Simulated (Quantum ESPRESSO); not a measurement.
# KCl (Sylvite): vibrational entropy S against temperature, fitted and tested on a withheld row

System: KCl (Sylvite), 1 K and 1 Cl in the cell, space group Fm-3m. Cell as run: a = 4.296, b = 4.296, c = 4.296 Å, angles 60.0, 60.0, 60.0°, 2 atoms. From the study “KCl (Sylvite): phonons by linear response”.

Method: DFT LDA, scalar-relativistic, plane waves, PseudoDojo norm-conserving pseudopotentials (Quantum ESPRESSO 7.5). Settings shared by all rows: cutoff 79 Ry, 8×8×8 k-mesh, fixed occupations, 4×4×4 q-mesh, acoustic sum rule “simple”, DOS mesh 13×13×13. These are harmonic frequencies at zero temperature: anharmonic shifts and linewidths and thermal expansion are left out.

Harmonic thermodynamic functions per atom, summed over the density of states scaled to three modes an atom; melting is ignored.

Results; the value marked ? is withheld:

```csv
temperature (K),vibrational entropy S (J/mol-atom/K)
0,0.00
50,4.78
100,14.90
200,29.70
300,39.31
400,46.30
500,?
600,56.28
700,60.10
800,63.41
900,66.34
1000,68.96
```

**Question.** Choose a law, fit it, and give the withheld vibrational entropy S (temperature = 500 K).

**Law.** At high temperature the harmonic entropy is S = 3R [ln(T/θ₀) + 1] + b/T², with kθ₀ the geometric mean of ħω, so S − 3R ln T is a straight line in 1/T² (3R = 24.943 J/(mol K), T in K). Only rows from 300 K up are used. In symbols, S − 3R ln T = c0 + c1 (10⁴/T²), with vibrational entropy S in J/mol-atom/K.

**Fit.** Least squares on 7 rows: the means are 0.0371096 for 10⁴/T² and -103.243 for S − 3R ln T; the sums about the means are Sxx = 0.00829651 and Sxy = 0.0314397. So c1 = Sxy/Sxx = 3.7895 and c0 = -103.243 − c1 × 0.0371096 = -103.384.

```
temperature (K)    10⁴/T²  S − 3R ln T  computed     fit  computed − fit
            300   0.11111    -102.9617     39.31  39.309           0.001
            400    0.0625    -103.1475     46.30  46.300           0.000
            600  0.027778    -103.2812     56.28  56.282          -0.002
            700  0.020408    -103.3062     60.10  60.100           0.000
            800  0.015625    -103.3269     63.41  63.412          -0.002
            900  0.012346    -103.3349     66.34  66.338           0.002
           1000      0.01    -103.3429     68.96  68.957           0.003
```

The intercept is 3R (1 − ln θ₀), so θ₀ = exp(1 − c0/3R) = 172 K, or 119 cm⁻¹.

**Prediction.** At temperature = 500 K, 10⁴/T² = 0.04, the fit gives S − 3R ln T = -103.2324, so the law predicts 51.781 J/mol-atom/K. The computed value is 51.78 J/mol-atom/K, within one unit of its last digit of the prediction. The row lies between fitted rows, so this is an interpolation.

Measured cost of this study's runs, whether or not they are used above (LDA, KCl, 2 atoms, k-mesh 8×8×8, cutoff 79 Ry), on shared hosts:

| program | run | q-mesh | hardware | wall time |
| --- | --- | --- | --- | --- |
| Quantum ESPRESSO's pw.x | SCF | – | 4 MPI ranks of Arm Neoverse V1 | 8.8 s |
| Quantum ESPRESSO's ph.x | phonons by linear response | 4×4×4 | 4 MPI ranks of Arm Neoverse V1 | 52 min |
| Quantum ESPRESSO's matdyn.x | phonon density of states | 4×4×4 | 1 thread of Arm Neoverse V1 | 4.7 s |

Each time is that of one step. Some steps read the files of earlier runs, which need not all be listed here.

[Host names and launcher messages were left out of these logs when they were recorded.]

[Logs are printed without paths, hosts, clocks, repeated set-up lines and the standing remarks that a program may print on its own settings, such as how far it seeks lower states.]

[Hosts, paths, dates, database ids (printed as entryN), source tags and the programs' standing remarks are cut or masked in the printed files.]
